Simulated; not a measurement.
## Monolayer T-CdI2: surface electronic structure

Wanted: the bands by layer, the work function or ionisation potential, and valence spectra of monolayer T-CdI2.

Method: DFT, PBEsol, plane-wave PAW, default files, scalar-relativistic, in the first sound run; inputs show where later runs differ.

## Step 1: The structure

It takes space group P-3m1 (No. 164, trigonal). Conventional cell: a = 4.289 Å, b = 4.289 Å, c = 21.847 Å, α = 90.00°, β = 90.00°, γ = 120.00°. Nearest to I lie 3 Cd at 3.01 Å. I has 3 Cd at 3.01 Å nearest. I has 3 Cd at 3.02 Å nearest. Nearest to Cd lie 6 I at 3.02 Å. Cd has 6 I at 3.01 Å nearest. Farther neighbours and most contacts between anions are not listed.

As a file:

```cif
data_structure
_symmetry_space_group_name_H-M 'P 1'
_symmetry_Int_Tables_number 1
_cell_length_a 4.2887
_cell_length_b 4.2887
_cell_length_c 21.8468
_cell_angle_alpha 90.000
_cell_angle_beta 90.000
_cell_angle_gamma 120.000
_cell_volume 347.99
loop_
_atom_site_label
_atom_site_type_symbol
_atom_site_fract_x
_atom_site_fract_y
_atom_site_fract_z
_atom_site_occupancy
I1 I 0.00000 0.00000 0.74560 1
I2 I 0.00000 0.00000 0.25440 1
I3 I 0.66667 0.33333 0.58830 1
I4 I 0.66667 0.33333 0.92113 1
I5 I 0.33333 0.66667 0.41170 1
I6 I 0.33333 0.66667 0.07887 1
Cd7 Cd 0.00000 0.00000 0.00000 1
Cd8 Cd 0.33333 0.66667 0.66688 1
Cd9 Cd 0.66667 0.33333 0.33312 1
```

## Step 2: The crystal that the slab is cut from

The crystal itself, as given and without relaxation, is the reference for what the surface changes.

Input file input.yaml:

```yaml
crystal:
  lattice:
    - [4.2887031757, 0.0, 0.0]
    - [-2.1443515879, 3.7141258995, 0.0]
    - [0.0, 0.0, 21.84684629]
  atoms:
    - { symbol: I, position: [0.0, 0.0, 0.74560468] }
    - { symbol: I, position: [0.0, 0.0, 0.25439532] }
    - { symbol: I, position: [0.6666666667, 0.3333333333, 0.58830426] }
    - { symbol: I, position: [0.6666666667, 0.3333333333, 0.9211332] }
    - { symbol: I, position: [0.3333333333, 0.6666666667, 0.41169574] }
    - { symbol: I, position: [0.3333333333, 0.6666666667, 0.0788668] }
    - { symbol: Cd, position: [0.0, 0.0, 0.0] }
    - { symbol: Cd, position: [0.3333333333, 0.6666666667, 0.66687976] }
    - { symbol: Cd, position: [0.6666666667, 0.3333333333, 0.33312024] }
kpoints:
  mp_grid: { grid: [6, 6, 2] }
scf:
  occupations: { method: fermi_dirac, width: 0.02 }
  n_extra_bands: 12
hamiltonian:
  xc: pbesol
  pseudopotentials: { kind: paw }
output:
  forces: true
  stress: true
  efg: { contact_densities: true }
  dos:
    projected: true
    de: 0.05
    e_range: [-30, 12]
    nscf_kmesh: { grid: [12, 12, 2] }
```

The run is started by

```
> dft run input.yaml --threads 2 --pin off --max-ram 4096MiB --backend cpu --events-out ev --progress --plain --runs-dir out
```

Numbers of over 12 decimals in the logs are rounded to 6 here.

What it wrote:

```text
scf.n_extra_bands = 12 over 81 filled bands (N_el = 162.0): the run solves 93 bands
Cd, I: output.efg is read without spin–orbit coupling, which moves field gradients at and beside such atoms by some per cent and up to a factor of two; PAW files take it under magnetization.noncollinear and magnetization.spin_orbit
Engine: dft, x86_64-unknown-linux-gnu
Pseudopotentials: kind: paw
Pseudopotential: I, paw, valence charge 17, recommended cutoff 420 eV (normal), I.paw
Pseudopotential: Cd, paw, valence charge 20, recommended cutoff 420 eV (normal), Cd.paw
Functional definition: PBEsol
  exchange = pbesol_x
  correlation = pbesol_c
Crystal: 9 atoms, lattice volume = 347.994 Å³
Basis set: ecut = 420 eV, 6787 PW (Γ), exchange–correlation on 60×60×300 points (8 copies of the dense FFT grid, shifted against one another)
Bands: 93, of which v1, the nominal top of the filled ones, is band 81 counted from 1 (80 counted from 0)
Symmetry: 12 space group operations
Space group: P-3m1 (ITA 164), of the structure as read, at distance tolerance 7.0e-5 Å
k-points: 14 of 72
Non-local potential: I, projectors of the file, l = 0: 2, l = 1: 2, l = 2: 2, l = 3: 2
Non-local potential: Cd, projectors of the file, l = 0: 3, l = 1: 2, l = 2: 2, l = 3: 1
PAW form: soft (Blöchl's): semilocal exchange-correlation on the pseudo side does not see the compensation charge
PAW frozen core: I, regenerated for the run's functional, and the local potential with it (the file was generated under x = pbe(κ = 0.804, μ = 0.219515), c = pbe(β = 0.066725))
PAW frozen core: Cd, regenerated for the run's functional, and the local potential with it (the file was generated under x = pbe(κ = 0.804, μ = 0.219515), c = pbe(β = 0.066725))
PAW one-centre angular grid: I, 590 points (default); XC on 64 Gauss nodes
PAW one-centre angular grid: Cd, 590 points (default); XC on 64 Gauss nodes
Initial density: superposition of atomic densities (neutral atoms: chi_scale 0, normalization atom), corrected by the library's trained network
Initial wavefunctions: pseudopotential atomic-orbital guess
Functional: x = pbesol(κ = 0.804, μ = 0.123457), c = pbesol(β = 0.046)
SCF iter   1: F=—  HF=-69150.917068 eV  |F-HF|=—  |Δ(HF+E_count)|=         —  Δρ=3.02e-3  dr2=3.80e-2  ethr=1.77e-3  ⟨swp⟩=8.1  Hψ=5209  notcnv=0  defer=3
preconditioner: auto → Resta (q_TF=auto, 2.402 Å⁻¹)  ε∞=3.8  [insulator: Δε(μ)=2.205 eV  Ē_g=10.554 eV  σ=0.020 eV  W_gap=1.00  n_scr=82 (ndim 8)  ℏωp=17.6 eV  f_vac=0.196  D(μ)=0.00/eV (n_scr^D=0)  ε∞_Penn≈3.8]
SCF iter   2: F=—  HF=-69150.908053 eV  |F-HF|=—  |Δ(HF+E_count)|=   9.01e-3  Δρ=1.32e-3  dr2=1.04e-2  ethr=2.35e-5  ⟨swp⟩=2.9  Hψ=2158  notcnv=0  defer=80
SCF iter   3: F=—  HF=-69150.906494 eV  |F-HF|=—  |Δ(HF+E_count)|=   1.56e-3  Δρ=3.45e-4  dr2=5.38e-4  ethr=6.44e-6  ⟨swp⟩=2.3  Hψ=1672  notcnv=0  defer=80
SCF iter   4: F=—  HF=-69150.906524 eV  |F-HF|=—  |Δ(HF+E_count)|=   3.00e-5  Δρ=1.56e-4  dr2=7.60e-5  ethr=3.32e-7  ⟨swp⟩=2.0  Hψ=1684  notcnv=0  defer=80
SCF iter   5: F=—  HF=-69150.906313 eV  |F-HF|=—  |Δ(HF+E_count)|=   2.11e-4  Δρ=4.91e-5  dr2=1.30e-5  ethr=4.69e-8  ⟨swp⟩=2.1  Hψ=1810  notcnv=0  defer=80
SCF iter   6: F=—  HF=-69150.906319 eV  |F-HF|=—  |Δ(HF+E_count)|=   6.28e-6  Δρ=1.11e-5  dr2=1.13e-6  ethr=8.05e-9  ⟨swp⟩=2.0  Hψ=1732  notcnv=0  defer=80
SCF iter   7: F=—  HF=-69150.906320 eV  |F-HF|=—  |Δ(HF+E_count)|=   9.40e-7  Δρ=3.88e-6  dr2=1.44e-7  ethr=6.98e-10  ⟨swp⟩=2.0  Hψ=1768  notcnv=0  defer=80
SCF iter   8: F=-69150.906320 eV  HF=-69150.906320 eV  |F-HF|=1.94e-8  |Δ(HF+E_count)|=   5.71e-8  Δρ=1.47e-6  dr2=3.81e-8  ethr=6.17e-11  ⟨swp⟩=11.6  Hψ=5717  notcnv=0
SCF 1 converged in 8 iterations: F = -69150.906320 eV  dr2 = 3.81e-8
  greatest PAW one-centre occupation: 1.000 electrons in one spin orbital (limit 2), on the Cd atom at site 8 (counted from 0), in its partial waves of l = 0
NSCF: frozen V_eff on 38 k-points
SCF converged after 8 iterations
Free energy (F): -69150.906320 eV
Harris-Foulkes:  -69150.906320 eV  (|F-HF|=1.94e-8)
Internal energy: -69150.906320 eV  (E = F + TS)
E sigma→0 (E₀):  -69150.906320 eV
Fermi energy:    6.212936 eV
--- Per-component energies (eV) ---
  E_band       = -3938.496565
  E_kinetic    = 2644.844532
  E_local      = -27055.352573  (includes V_loc(G=0)·N_el)
  E_nonlocal   = -420.940462
  E_hartree    = 13222.018159
  E_xc         = -1284.111411
  E_vxc        = -1426.561654  (∫ρ·V_xc dr)
  E_paw        = -40463.184673  (= ΣΔE_a)
  E_vpaw       = -4124.520844  (= ΣTr[D̂ρ^β])
  E_aug_tail   = 0.000150  (compensation charges beyond the density's cutoff)
  E_ewald      = -15797.678775
  E_core_change = 3.498732  (= ΣΔE_core)
  E_smearing   = -0.000000  (= −TS)
  E_closure    = -0.000000  (closes the sum)
  Σ components = -69150.906320   (vs F -69150.906320, Δ=0.00e0)
--- Forces (eV/Å), atoms counted from 1 ---
  atom   1  I     -0.00000000    -0.00000000    -0.19684628
  atom   2  I      0.00000000     0.00000000     0.19684628
  atom   3  I      0.00000000     0.00000000     0.19164208
  atom   4  I     -0.00000000     0.00000000     0.21465081
  atom   5  I     -0.00000000    -0.00000000    -0.19164208
  atom   6  I      0.00000000     0.00000000    -0.21465081
  atom   7  Cd     0.00000000     0.00000000     0.00000000
  atom   8  Cd    -0.00000000    -0.00000000     0.00772227
  atom   9  Cd     0.00000000     0.00000000    -0.00772227
  max |Σ_I F_I| component: 2.78e-17 eV/Å
--- Stress (GPa, compression-positive) ---
       -1.322891       0.000000      -0.000000
        0.000000      -1.322891       0.000000
       -0.000000       0.000000      -1.196380
  P = ⅓ Tr σ = -1.2807 GPa (-12.807 kbar)
--- PAW observables at the nuclei: V_zz in 10²¹ V/m², potentials from the cell's mean, atoms counted from 1 ---
  atom   1  I  V_zz =    -6.293294   η = 0.0000   by run symmetry: allowed
            electrostatic potential = -8886.835988 V   contact ρ = 1601688.794422 e/Å³
  atom   2  I  V_zz =    -6.293294   η = 0.0000   by run symmetry: allowed
            electrostatic potential = -8886.835988 V   contact ρ = 1601688.794422 e/Å³
  atom   3  I  V_zz =    -6.503995   η = 0.0000   by run symmetry: allowed
            electrostatic potential = -8886.828134 V   contact ρ = 1601688.635309 e/Å³
  atom   4  I  V_zz =    -6.204976   η = 0.0000   by run symmetry: allowed
            electrostatic potential = -8886.833436 V   contact ρ = 1601688.803404 e/Å³
  atom   5  I  V_zz =    -6.503995   η = 0.0000   by run symmetry: allowed
            electrostatic potential = -8886.828134 V   contact ρ = 1601688.635309 e/Å³
  atom   6  I  V_zz =    -6.204976   η = 0.0000   by run symmetry: allowed
            electrostatic potential = -8886.833436 V   contact ρ = 1601688.803404 e/Å³
  atom   7  Cd V_zz =    +0.130950   η = 0.0000   by run symmetry: allowed
            electrostatic potential = -7702.540761 V   contact ρ = 1034361.843120 e/Å³
  atom   8  Cd V_zz =    +0.172776   η = 0.0000   by run symmetry: allowed
            electrostatic potential = -7702.539668 V   contact ρ = 1034361.866621 e/Å³
  atom   9  Cd V_zz =    +0.172776   η = 0.0000   by run symmetry: allowed
            electrostatic potential = -7702.539668 V   contact ρ = 1034361.866621 e/Å³
--- Band table (eV; the first three rows and the last of 14) ---
  k-point 0: bands = [... 77 lower, 5.0554, 5.0554, 5.0596, 5.0596, 7.4426, 8.1489, 8.1501, 9.4497, ... 8 higher]
  k-point 1: bands = [... 77 lower, 5.0241, 5.0241, 5.0720, 5.0720, 7.6956, 7.6962, 8.3673, 9.4544, ... 8 higher]
  k-point 2: bands = [... 77 lower, 4.8494, 4.9924, 5.0216, 5.0790, 8.1810, 8.3787, 8.4248, 10.0291, ... 8 higher]
  k-point 13: bands = [... 77 lower, 4.4525, 4.5273, 4.6057, 4.6057, 8.1132, 8.1132, 8.1151, 10.7681, ... 8 higher]
```

It took 61 s on 2 threads of Intel Xeon Platinum 8375C at 2.90GHz (Ice Lake), shared host; peak memory 1.1 GiB.

In the SCF lines HF is the Harris–Foulkes energy and dr2 the Hartree energy of the density residual, in eV; the loop may stop once dr2 is under the threshold and the program's other checks hold. Hψ counts applications of the Hamiltonian.

This step gave:

| Item | Value |
| --- | --- |
| free energy | -69150.9063 eV |
| Fermi energy | 6.213 eV |
| symmetry operations | 12 |
| pressure | -1.281 GPa |
| gap on the k-mesh | 2.240 eV |
| zero of energy | valence-band maximum |
| share of occupied states in no projected shell | 0.0094 of the occupied states in the window |

Maxima picked by a test of local sharpness, so broad peaks and shoulders can be missing; peaks within 0.45 eV of a curve's cut are left out. Valence peaks, by row:

```
photon energy (eV)  binding energy (eV)  height (% of the maximum within 13 eV)  main shell  its share (%)
              21.2                3.458                                   27.99        I 5p             99
              21.2               0.4578                                     100        I 5p          99.01
               150                11.41                                    31.9        I 5s          94.83
               150                7.308                                     100       Cd 4d          98.22
               150                3.508                                   10.79        I 5p          59.13
               150               0.4578                                   24.25        I 5p          94.44
               250                11.41                                   9.978        I 5s          86.34
               250                7.308                                     100       Cd 4d          99.45
               250               0.4578                                   9.178        I 5p          86.44
              1487                11.41                                   14.03        I 5s          89.82
              1487                7.308                                     100       Cd 4d          99.06
              1487                3.508                                   6.503        I 5p          66.03
              1487               0.4578                                   16.68        I 5p           92.4
              9252                11.41                                     100        I 5s          98.01
              9252                7.308                                   67.46       Cd 4d          91.98
              9252                3.458                                   29.13        I 5p          61.43
              9252               0.4578                                   65.15        I 5p          98.11
```

Recipe: projected DOS times atomic cross section and asymmetry factor (unpolarised light, 60° from the beam), occupied states only, Fermi edge at 300 K, a Lorentzian width of 0.2 eV growing by 0.03 eV per eV of binding energy, and a resolution of 0.6 eV. Curves are cut 10 eV under the photon energy, above any shell that the free atom's threshold puts out of reach, or at the lower edge of the window: 6.2 eV at 21.2 eV, 13.5 eV at 150 eV, 13.5 eV at 250 eV, 13.5 eV at 1486.7 eV and 13.5 eV at 9251.7 eV. Matrix elements of the solid and inelastic losses aren't modelled, nor non-dipole terms, which matter above 3 keV.

Share of each shell in the spectrum's area (%), by photon energy:

```
shell  21.2 eV  150 eV  250 eV  1486.7 eV  9251.7 eV
 I 5s      0.0    19.5     8.1       10.2       36.3
 I 5p     99.2    26.1    13.2       22.1       41.7
Cd 5s      0.0     1.7     0.7        0.8        2.8
Cd 4d      0.6    52.6    77.9       66.8       19.1
```

Cross sections used, in Mb an electron:

```
shell  21.2 eV  150 eV  250 eV  1486.7 eV  9251.7 eV
 I 5s        -   0.030   0.016     9.6e-4     2.8e-5
 I 5p      1.9   0.016  0.0097     7.5e-4     1.2e-5
Cd 5s   0.0084   0.012  0.0063     3.6e-4     1.0e-5
Cd 4d     0.96   0.037   0.064     0.0026     6.4e-6
```

[end of part 1 of 4]

[Logs are printed without paths, hosts, clocks, repeated set-up lines and the standing remarks that a program may print on its own settings, such as how far it seeks lower states.]

[Hosts, paths, dates, database ids (printed as entryN), source tags and the programs' standing remarks are cut or masked in the printed files.]

[Maps of the electrostatic potential energy from the program leave out the sawtooth potential of an applied field or a dipole correction, so their vacuum need not be flat; work functions include it.]
